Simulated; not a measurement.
## Angle-resolved view of trilayer H-TaS2

Aim: the bands that angle-resolved photoemission would see on trilayer H-TaS2, and the vacuum level. The plain 1×1 cell leaves out the charge-density wave that the real sheet forms.

Calculated with an electronic-structure code; DFT, PBEsol, plane-wave PAW, default files, scalar-relativistic, in the first sound run; inputs show where later runs differ.

### 1. Set-up

The structure is trigonal, space group R3m (No. 160). Conventional cell: a = 3.338 Å, b = 3.338 Å, c = 18.985 Å, α = 90.00°, β = 90.00°, γ = 120.00°. Ta has 6 S at 2.47 Å nearest. Nearest to S lie 3 Ta at 2.47 Å. S has 3 Ta at 2.47 Å nearest. Farther neighbours and most contacts between anions are not listed.

Coordinates:

```cif
data_structure
_symmetry_space_group_name_H-M 'R3m:H'
_symmetry_Int_Tables_number 160
_cell_length_a 3.3376
_cell_length_b 3.3376
_cell_length_c 18.9852
_cell_angle_alpha 90.000
_cell_angle_beta 90.000
_cell_angle_gamma 120.000
_cell_volume 183.16
loop_
_atom_site_label
_atom_site_type_symbol
_atom_site_symmetry_multiplicity
_atom_site_Wyckoff_symbol
_atom_site_fract_x
_atom_site_fract_y
_atom_site_fract_z
_atom_site_occupancy
Ta1 Ta 3 a 0.66667 0.33333 0.16658 1
S1 S 3 a 0.33333 0.66667 0.24822 1
S2 S 3 a 0.33333 0.66667 0.08486 1
```

### 2. The crystal that the slab is cut from

The crystal itself, as given and without relaxation, is the reference for what the surface changes.

File input.yaml:

```yaml
crystal:
  lattice:
    - [1.6688130158, 0.9634896439, 6.328413583]
    - [-1.6688130158, 0.9634896439, 6.328413583]
    - [0.0, -1.9269792878, 6.328413583]
  atoms:
    - { symbol: Ta, position: [0.16674899, 0.16674899, 0.16674899] }
    - { symbol: S, position: [0.41844593, 0.41844593, 0.41844593] }
    - { symbol: S, position: [0.58180508, 0.58180508, 0.58180508] }
kpoints:
  mp_grid: { grid: [8, 8, 8] }
scf:
  occupations: { method: fermi_dirac, width: 0.05 }
  n_extra_bands: 4
hamiltonian:
  xc: pbesol
  pseudopotentials: { kind: paw }
output:
  forces: true
  stress: true
```

On the command line:

```
dft run input.yaml --threads 4 --pin off --max-ram 12288MiB --backend cpu --events-out ev --progress --plain --runs-dir out
```

Numbers of over 12 decimals in the logs are rounded to 6 here.

The program printed:

```text
basis.fft_grid_basis auto: the FFT boxes are laid along the combinations [[1, 0, -1], [0, 1, -1], [0, 0, 1]] of the cell's own vectors, 3.338, 3.338 and 6.615 Å long. The dense box has 24×24×45 points. Along the cell's own vectors, as sized, it would have 45×45×45, 3.52 times as many. Of the 6 symmetry operations that the crystal satisfies within crystal.symmetry.tolerance (time reversal apart; of a slab, those that  [...]
scf.n_extra_bands = 4 over 13 filled bands (N_el = 25.0): the run solves 17 bands
Engine: dft, aarch64-unknown-linux-gnu
Pseudopotentials: kind: paw
Pseudopotential: Ta, paw, valence charge 13, recommended cutoff 420 eV (normal), Ta.paw
Pseudopotential: S, paw, valence charge 6, recommended cutoff 420 eV (normal), S.paw
Functional definition: PBEsol
  exchange = pbesol_x
  correlation = pbesol_c
Crystal: 3 atoms, lattice volume = 61.052 Å³
Basis set: ecut = 420 eV, 1215 PW (Γ), FFT grids on a1−a3, a2−a3, a3, exchange–correlation on 48×48×90 points (8 copies of the dense FFT grid, shifted against one another)
Bands: 17, of which v1, the nominal top of the filled ones, is band 13 counted from 1 (12 counted from 0)
Symmetry: 6 space group operations
Space group: R3m (ITA 160), of the structure as read, at distance tolerance 3.9e-5 Å
k-points: 65 of 512 (time reversal used)
Non-local potential: Ta, projectors of the file, l = 0: 3, l = 1: 2, l = 2: 2, l = 3: 1
Non-local potential: S, projectors of the file, l = 0: 2, l = 1: 2, l = 2: 2
PAW form: soft (Blöchl's): semilocal exchange-correlation on the pseudo side does not see the compensation charge
PAW frozen core: Ta, regenerated for the run's functional, and the local potential with it (the file was generated under x = pbe(κ = 0.804, μ = 0.219515), c = pbe(β = 0.066725))
PAW frozen core: S, regenerated for the run's functional, and the local potential with it (the file was generated under x = pbe(κ = 0.804, μ = 0.219515), c = pbe(β = 0.066725))
PAW one-centre angular grid: Ta, 590 points (default); XC on 64 Gauss nodes
PAW one-centre angular grid: S, 110 points (default); XC on 64 Gauss nodes
Initial density: superposition of atomic densities (neutral atoms: chi_scale 0, normalization atom), corrected by the library's trained network
Initial wavefunctions: pseudopotential atomic-orbital guess
Functional: x = pbesol(κ = 0.804, μ = 0.123457), c = pbesol(β = 0.046)
SCF iter   1: F=—  HF=-11579.626357 eV  |F-HF|=—  |Δ(HF+E_count)|=         —  Δρ=6.12e-3  dr2=4.19e-2  ethr=1.77e-3  ⟨swp⟩=5.9  Hψ=6353  notcnv=0
preconditioner: auto → LDOS  [metal: Δε(μ)=0.010 eV  Ē_g=8.651 eV  σ=0.050 eV  W_gap=0.05  n_scr=16 (ndim 8)  ℏωp=19.6 eV  f_vac=0.029  D(μ)=3.15/eV (n_scr^D=30)  β→1.0]
SCF iter   2: F=—  HF=-11579.622813 eV  |F-HF|=—  |Δ(HF+E_count)|=   3.54e-3  Δρ=2.10e-3  dr2=2.20e-3  ethr=1.68e-4  ⟨swp⟩=2.9  Hψ=2333  notcnv=0  defer=2
SCF iter   3: F=—  HF=-11579.622678 eV  |F-HF|=—  |Δ(HF+E_count)|=   1.36e-4  Δρ=8.44e-4  dr2=1.31e-3  ethr=8.78e-6  ⟨swp⟩=2.0  Hψ=1543  notcnv=0  defer=2
SCF iter   4: F=—  HF=-11579.622469 eV  |F-HF|=—  |Δ(HF+E_count)|=   2.08e-4  Δρ=3.10e-4  dr2=6.92e-5  ethr=5.24e-6  ⟨swp⟩=2.0  Hψ=1455  notcnv=0  defer=2
SCF iter   5: F=—  HF=-11579.622407 eV  |F-HF|=—  |Δ(HF+E_count)|=   6.16e-5  Δρ=1.13e-4  dr2=1.17e-5  ethr=2.77e-7  ⟨swp⟩=2.0  Hψ=1657  notcnv=0  defer=2
SCF iter   6: F=—  HF=-11579.622406 eV  |F-HF|=—  |Δ(HF+E_count)|=   1.64e-6  Δρ=2.55e-5  dr2=5.35e-7  ethr=4.66e-8  ⟨swp⟩=2.0  Hψ=1498  notcnv=0  defer=2
SCF iter   7: F=-11579.622406 eV  HF=-11579.622406 eV  |F-HF|=1.10e-9  |Δ(HF+E_count)|=   1.24e-8  Δρ=4.57e-6  dr2=1.04e-8  ethr=4.00e-10  ⟨swp⟩=5.0  Hψ=4112  notcnv=0
SCF 1 converged in 7 iterations: F = -11579.622406 eV  dr2 = 1.04e-8
  greatest PAW one-centre occupation: 1.000 electrons in one spin orbital (limit 2), on the Ta atom at site 0 (counted from 0), in its partial waves of l = 0
SCF converged after 7 iterations
Free energy (F): -11579.622406 eV
Harris-Foulkes:  -11579.622406 eV  (|F-HF|=1.10e-9)
Internal energy: -11579.598262 eV  (E = F + TS)
E sigma→0 (E₀):  -11579.610334 eV
Entropy (-TS):   -0.024144 eV (-8.048 meV/atom)
Fermi energy:    8.742493 eV
--- Per-component energies (eV) ---
  E_band       = -211.439294
  E_kinetic    = 579.203708
  E_local      = -1586.783362  (includes V_loc(G=0)·N_el)
  E_nonlocal   = 74.058449
  E_hartree    = 612.963611
  E_xc         = -409.284454
  E_vxc        = -378.594020  (∫ρ·V_xc dr)
  E_paw        = -9440.837287  (= ΣΔE_a)
  E_vpaw       = -125.250510  (= ΣTr[D̂ρ^β])
  E_aug_tail   = 0.000153  (compensation charges beyond the density's cutoff)
  E_ewald      = -1409.256625
  E_core_change = 0.337545  (= ΣΔE_core)
  E_smearing   = -0.024144  (= −TS)
  E_closure    = -0.000000  (closes the sum)
  Σ components = -11579.622406   (vs F -11579.622406, Δ=0.00e0)
--- Forces (eV/Å), atoms counted from 1 ---
  atom   1  Ta     0.00000000     0.00000000    -0.00783983
  atom   2  S     -0.00000000     0.00000000     0.09470829
  atom   3  S      0.00000000    -0.00000000    -0.08684212
  max |Σ_I F_I| component: 2.63e-5 eV/Å
--- Stress (GPa, compression-positive) ---
       -3.376946       0.000000       0.000000
        0.000000      -3.376946      -0.000000
        0.000000      -0.000000      -1.252561
  P = ⅓ Tr σ = -2.6688 GPa (-26.688 kbar)
```

Run time: 1.8 s. Hardware: 4 threads of Arm Neoverse V1, shared host; peak memory 0.4 GiB.

Reading the cycles: dr2 is the Hartree energy of the density residual (eV), the measure of convergence; HF is the Harris–Foulkes estimate of the energy, which meets the free energy F at convergence.

This run has no spin polarisation although its electron count is odd.

This step gave:

| Item | Value |
| --- | --- |
| free energy | -11579.6224 eV |
| energy at zero smearing | -11579.6103 eV |
| smearing term TS | 0.02414 eV |
| Fermi energy | 8.742 eV |
| symmetry operations | 6 |
| pressure | -2.669 GPa |

At -2.7 GPa the cell is away from the equilibrium volume of this level: left free, it would shrink.

### 3. Relaxing the atoms

System of this step: TaS2. The cell holds 9 atoms: 6 S and 3 Ta. Cell: a = 3.338 Å, b = 3.338 Å, c = 30.758 Å, α = 90.0°, β = 90.0°, γ = 120.0°. It derives from TaS2. How the cell was made: sheets cut from a layered crystal; 3 sheets. Regions: L1, 1 atom (1 S); L2, 1 atom (1 Ta); L3, 1 atom (1 S); mid, 1 atom (1 Ta); rest, 5 atoms (4 S and 1 Ta). Vacuum lies along c.

Levels and vacuum steps follow bond lengths, so the atoms are relaxed first. A dispersion term is on, which sets the spacing of the sheets.

File input.yaml:

```yaml
crystal:
  lattice:
    - [3.337626032, 0.0, 0.0]
    - [-1.668813016, 2.890468932, 0.0]
    - [0.0, 0.0, 30.7582399573]
  atoms:
    - { symbol: S, position: [0.333333333, 0.666666667, 0.756162901] }
    - { symbol: Ta, position: [0.666666667, 0.333333333, 0.705773588], spin: -0.6 }
    - { symbol: S, position: [0.333333333, 0.666666667, 0.655330968] }
    - { symbol: S, position: [0.666666667, 0.333333333, 0.550415967] }
    - { symbol: Ta, position: [0.0, 0.0, 0.500026653], spin: 0.6 }
    - { symbol: S, position: [0.666666667, 0.333333333, 0.449584033] }
    - { symbol: S, position: [0.0, 0.0, 0.344669032] }
    - { symbol: Ta, position: [0.333333333, 0.666666667, 0.294279719], spin: -0.6 }
    - { symbol: S, position: [0.0, 0.0, 0.243837099] }
magnetization:
  spin_polarized: true
kpoints:
  mp_grid: { grid: [12, 12, 1] }
scf:
  occupations: { method: fermi_dirac, width: 0.05 }
  n_extra_bands: 9
hamiltonian:
  xc: pbesol
  pseudopotentials: { kind: paw }
  dispersion: d3bj
output:
  forces: true
  write_potential: true
  volumetric_format: []
relax:
  f_tol: 0.03
  max_steps: 45
```

The program printed:

```text
Warning: the band count 47 (scf.n_extra_bands) hosts the net moment |M| = 0.6000 μB (N_el = 75) but caps the reachable moment at 2·n_bands − N_el = 19.0000 μB, below the 48 bands that the automatic rule leaves for it — a moment growing past the seed, or the majority channel's smearing tail, pins there with fewer empty majority states than that count leaves; raise or omit scf.n_extra_bands unless the cap is intended
[...]
Crystal: 9 atoms, lattice volume = 296.734 Å³
Basis set: ecut = 420 eV, 5899 PW (Γ), exchange–correlation on 48×48×432 points (8 copies of the dense FFT grid, shifted against one another)
Bands: 47, of which v1, the nominal top of the filled ones, is band 38 counted from 1 (37 counted from 0)
Symmetry: 6 space group operations
[...]
k-points: 19 of 144 (time reversal used)
[...]
Starting moments: Σ|m| = 1.8 μB on 3 of 9 sites
[...]
SCF iter   1: F=—  HF=-34743.442670 eV  |F-HF|=—  |Δ(HF+E_count)|=         —  Δρ=1.87e-2 (↑1.81e-2 ↓1.87e-2)  dr2=4.85e0  dr2_m=3.74e-2  M=-0.380 μB ∫|m|=1.226 μB  β_m=0.30  ethr=3.10e-3  ⟨swp⟩=7.9  Hψ=8469  notcnv=0  defer=6
[...]
spin=Collinear: LDOS preconditioning applied to the charge; magnetization (m = ρ↑ − ρ↓) channel mixes plain (no charge-response kernel on spin).
SCF iter   2: F=—  HF=-34742.173705 eV  |F-HF|=—  |Δ(HF+E_count)|=    1.27e0  Δρ=1.24e-2 (↑1.19e-2 ↓1.24e-2)  dr2=1.87e0  dr2_m=2.08e-2  M=-0.368 μB ∫|m|=1.167 μB  β_m=0.49  ethr=3.10e-3  ⟨swp⟩=2.1  Hψ=3031  notcnv=0  defer=84
[...]
SCF iter  10: F=-34741.627325 eV  HF=-34741.627326 eV  |F-HF|=2.08e-7  |Δ(HF+E_count)|=   2.96e-7  Δρ=5.67e-6 (↑5.67e-6 ↓4.50e-6)  dr2=4.88e-7  dr2_m=1.59e-8  M=-0.001 μB ∫|m|=0.001 μB  ethr=3.71e-9  ⟨swp⟩=9.6  Hψ=15346  notcnv=0
WARN: the starting moments were not kept: the SCF closed with an absolute magnetisation of 1.3e-3 μB, where they sum to 1.8 μB in size (3 sites). That is at most 0.1 of that sum. Measured as dr2_m measures the in/out step, that magnetisation stands 1.4e-7 eV from none, at or under the dr2_threshold of 2.3e-5 eV: it is no larger than a step whose dr2_m would equal this threshold. The system may hold no moment; this SC [...]
SCF 1 converged in 10 iterations: F = -34741.627325 eV  dr2 = 4.88e-7
[...]
relax step   1: F+E_penalty+E_count = -34741.62732529 eV  Δ(F+E_penalty+E_count) = +0.000e0 eV  max|allowed force component| = 1.550e-1 eV/Å  Δτ_max = 0.0000 Å  (10 SCF iters, dr2 threshold 2.25e-5 eV, accepted)
[...]
Starting moments: Σ|m| = 1.8 μB on 3 of 9 sites; this step starts from the density that it was given
[...]
iter 1 solved again at ethr=4.52e-4 eV; its pass at ethr=3.10e-3 eV (dr2=3.39e-1 eV) is discarded
[...]
SCF iter  10: F=-34741.702233 eV  HF=-34741.702233 eV  |F-HF|=1.57e-8  |Δ(HF+E_count)|=   1.75e-8  Δρ=8.47e-7 (↑8.10e-7 ↓8.47e-7)  dr2=2.29e-8  dr2_m=7.41e-10  M=0.000 μB ∫|m|=0.000 μB  ethr=1.52e-11  ⟨swp⟩=7.0  Hψ=12073  notcnv=0
the starting moments were not kept: the SCF closed with an absolute magnetisation of 3.5e-4 μB, where they sum to 1.8 μB in size (3 sites). That is at most 0.1 of that sum. Measured as dr2_m measures the in/out step, that magnetisation stands 7.6e-9 eV from none, at or under the dr2_threshold of 1.5e-6 eV: it is no larger than a step whose dr2_m would equal this threshold.
SCF 2 converged in 10 iterations: F = -34741.702233 eV  dr2 = 2.29e-8
[...]
relax step   2: F+E_penalty+E_count = -34741.70223342 eV  Δ(F+E_penalty+E_count) = -7.491e-2 eV  max|allowed force component| = 1.503e-1 eV/Å  Δτ_max = 0.1912 Å  (10 SCF iters, dr2 threshold 1.50e-6 eV, accepted)
[...]
SCF iter  10: F=-34741.766660 eV  HF=-34741.766660 eV  |F-HF|=1.45e-8  |Δ(HF+E_count)|=   1.52e-8  Δρ=4.36e-7 (↑4.36e-7 ↓4.29e-7)  dr2=1.71e-8  dr2_m=1.05e-10  M=0.000 μB ∫|m|=0.000 μB  ethr=5.84e-12  ⟨swp⟩=7.0  Hψ=12116  notcnv=0
[...]
SCF 3 converged in 10 iterations: F = -34741.766660 eV  dr2 = 1.71e-8
relax step   3: F+E_penalty+E_count = -34741.76666018 eV  Δ(F+E_penalty+E_count) = -6.443e-2 eV  max|allowed force component| = 1.048e-1 eV/Å  Δτ_max = 0.1948 Å  (10 SCF iters, dr2 threshold 1.41e-6 eV, accepted)
[...]
relax step   4: F+E_penalty+E_count = -34741.79623819 eV  Δ(F+E_penalty+E_count) = -2.958e-2 eV  max|allowed force component| = 8.003e-2 eV/Å  Δτ_max = 0.1549 Å  (9 SCF iters, dr2 threshold 5.35e-6 eV, accepted)
[...]
relax step   5: F+E_penalty+E_count = -34741.79983347 eV  Δ(F+E_penalty+E_count) = -3.595e-3 eV  max|allowed force component| = 6.546e-2 eV/Å  Δτ_max = 0.1052 Å  (8 SCF iters, dr2 threshold 3.12e-6 eV, accepted)
[...]
relax step   6: F+E_penalty+E_count = -34741.80089967 eV  Δ(F+E_penalty+E_count) = -1.066e-3 eV  max|allowed force component| = 3.725e-3 eV/Å  Δτ_max = 0.0243 Å  (6 SCF iters, dr2 threshold 2.50e-6 eV, accepted)
[...]
SCF iter   3: F=-34741.800900 eV  HF=-34741.800900 eV  |F-HF|=3.91e-9  |Δ(HF+E_count)|=   1.39e-8  Δρ=2.29e-7 (↑2.29e-7 ↓2.03e-7)  dr2=4.06e-10  dr2_m=6.35e-11  M=0.000 μB ∫|m|=0.000 μB  ethr=4.01e-12  ⟨swp⟩=6.3  Hψ=10221  notcnv=0
[...]
SCF 7 converged in 3 iterations: F = -34741.800900 eV  dr2 = 4.06e-10
relax step   7: F+E_penalty+E_count = -34741.80089967 eV  Δ(F+E_penalty+E_count) = -9.233e-9 eV  max|allowed force component| = 3.728e-3 eV/Å  Δτ_max = 0.0000 Å  (3 SCF iters, accepted)
NSCF: frozen V_eff on 19 k-points
the band table was solved once a step of the walk had ended and its energy, with any forces and stress, was formed, with the checks that follow a solve (9345 applications of the Hamiltonian). They found nothing against the state; the energy, forces and stress were not computed again (output.eigenvalues in the input reference)
SCF converged after 3 iterations
Magnetization: 0.0001 μB (37.5000 up, 37.5000 down)
Absolute magnetization: 0.0001 μB (∫|ρ↑−ρ↓|, with the PAW one-centre terms)
[...]
Per-site moments (μB) at R_I (Å): [(1.6089783419974254e-6, 1.018071), (2.0526124871540367e-5, 1.016389), (4.5018536256024574e-7, 1.016389), (1.495942158561209e-7, 1.015294), (2.3304135265234735e-6, 1.015294), (9.95837287616078e-8, 1.017887), (6.838897537038267e-7, 1.015609), (1.696788132126355e-5, 1.015609), (1.1889684641521158e-6, 1.020077)]
Free energy (F): -34741.800900 eV
[...]
Internal energy: -34741.744327 eV  (E = F + TS)
E sigma→0 (E₀):  -34741.772614 eV
Entropy (-TS):   -0.056572 eV (-6.286 meV/atom)
Fermi energy:    3.080910 eV
[...]
--- Forces (eV/Å), atoms counted from 1 ---
  atom   1  S      0.00000000     0.00000000     0.00372823
  atom   2  Ta     0.00000000     0.00000000     0.00073434
  atom   3  S      0.00000000     0.00000000     0.00230065
  atom   4  S     -0.00000000     0.00000000     0.00231279
  atom   5  Ta     0.00000000     0.00000000    -0.00067749
  atom   6  S      0.00000000     0.00000000    -0.00153412
  atom   7  S      0.00000000     0.00000000    -0.00344394
  atom   8  Ta    -0.00000000     0.00000000    -0.00112998
  atom   9  S      0.00000000     0.00000000    -0.00229036
  max |Σ_I F_I| component: 1.17e-7 eV/Å
--- Band table (eV; the first three rows and the last of 38) ---
  k-point 0 ↑: bands = [... 34 lower, 1.7372, 2.7764, 4.0127, 4.5228, 4.8009, 6.1967, 6.1967, 6.2481, ... 5 higher]
  k-point 1 ↑: bands = [... 34 lower, 2.0564, 2.7991, 3.9456, 4.2896, 4.4496, 6.2242, 6.2326, 6.2788, ... 5 higher]
  k-point 2 ↑: bands = [... 34 lower, 2.1163, 2.6767, 3.6493, 3.7051, 3.7815, 6.0647, 6.0907, 6.1855, ... 5 higher]
  k-point 18 ↓: bands = [... 34 lower, 1.4606, 1.5160, 3.7536, 3.7573, 3.7735, 5.3313, 5.3449, 5.3538, ... 5 higher]
--- Relaxed structure (7 steps of the walk, 7 accepted, 0 SCFs on fresh bases) ---
  F+E_penalty+E_count = -34741.80089967 eV   max|allowed force component| = 3.728e-3 eV/Å
  atoms:
    - { symbol: S, position: [0.333333, 0.666667, 0.736417] }
    - { symbol: Ta, position: [0.666667, 0.333333, 0.686281] }
    - { symbol: S, position: [0.333333, 0.666667, 0.636358] }
    - { symbol: S, position: [0.666667, 0.333333, 0.549901] }
    - { symbol: Ta, position: [1.0600031826173192e-19, 0, 0.500116] }
    - { symbol: S, position: [0.666667, 0.333333, 0.450004] }
    - { symbol: S, position: [2.2459488787075725e-17, 0, 0.363680] }
    - { symbol: Ta, position: [0.333333, 0.666667, 0.313855] }
    - { symbol: S, position: [2.3190988240775816e-17, 0, 0.263467] }
```

Wall time 2.2 min (4 threads); peak memory 0.93 GiB; 8.4 min of CPU time.

The steps of the relaxation:

```
step  energy less that of the first step (eV)  largest force component (eV/Å)
   1                                   0.0000                          0.1550
   2                                  -0.0749                          0.1503
   3                                  -0.1393                          0.1048
   4                                  -0.1689                          0.0800
   5                                  -0.1725                          0.0655
   6                                  -0.1736                          0.0037
   7                                  -0.1736                          0.0037
```

The run keeps the 6 symmetry operations that it works with, so distortions that break them were not tested.

The atoms that moved most (Å):

```
atom     dx     dy      dz  length
  S1  0.000  0.000  -0.607   0.607
  S9  0.000  0.000   0.604   0.604
 Ta8  0.000  0.000   0.602   0.602
 Ta2  0.000  0.000  -0.600   0.600
  S7  0.000  0.000   0.585   0.585
  S3  0.000  0.000  -0.584   0.584
  S4  0.000  0.000  -0.016   0.016
  S6  0.000  0.000   0.013   0.013
```

Numbers from this step:

| Quantity | Value |
| --- | --- |
| free energy | -34741.8009 eV |
| energy at zero smearing | -34741.7726 eV |
| smearing term TS | 0.05657 eV |
| Fermi energy | 3.081 eV |
| work function, upper face | 6.057 eV |
| work function, lower face | 6.057 eV |

Moves this large partly reflect the lattice, which isn't this functional's own: the parent crystal stands at -2.7 GPa.

(Continued in part 2 of 4.)

[Logs are printed without paths, hosts, clocks, repeated set-up lines and the standing remarks that a program may print on its own settings, such as how far it seeks lower states.]

[Hosts, paths, dates, database ids (printed as entryN), source tags and the programs' standing remarks are cut or masked in the printed files.]

[Maps of the electrostatic potential energy from the program leave out the sawtooth potential of an applied field or a dipole correction, so their vacuum need not be flat; work functions include it.]
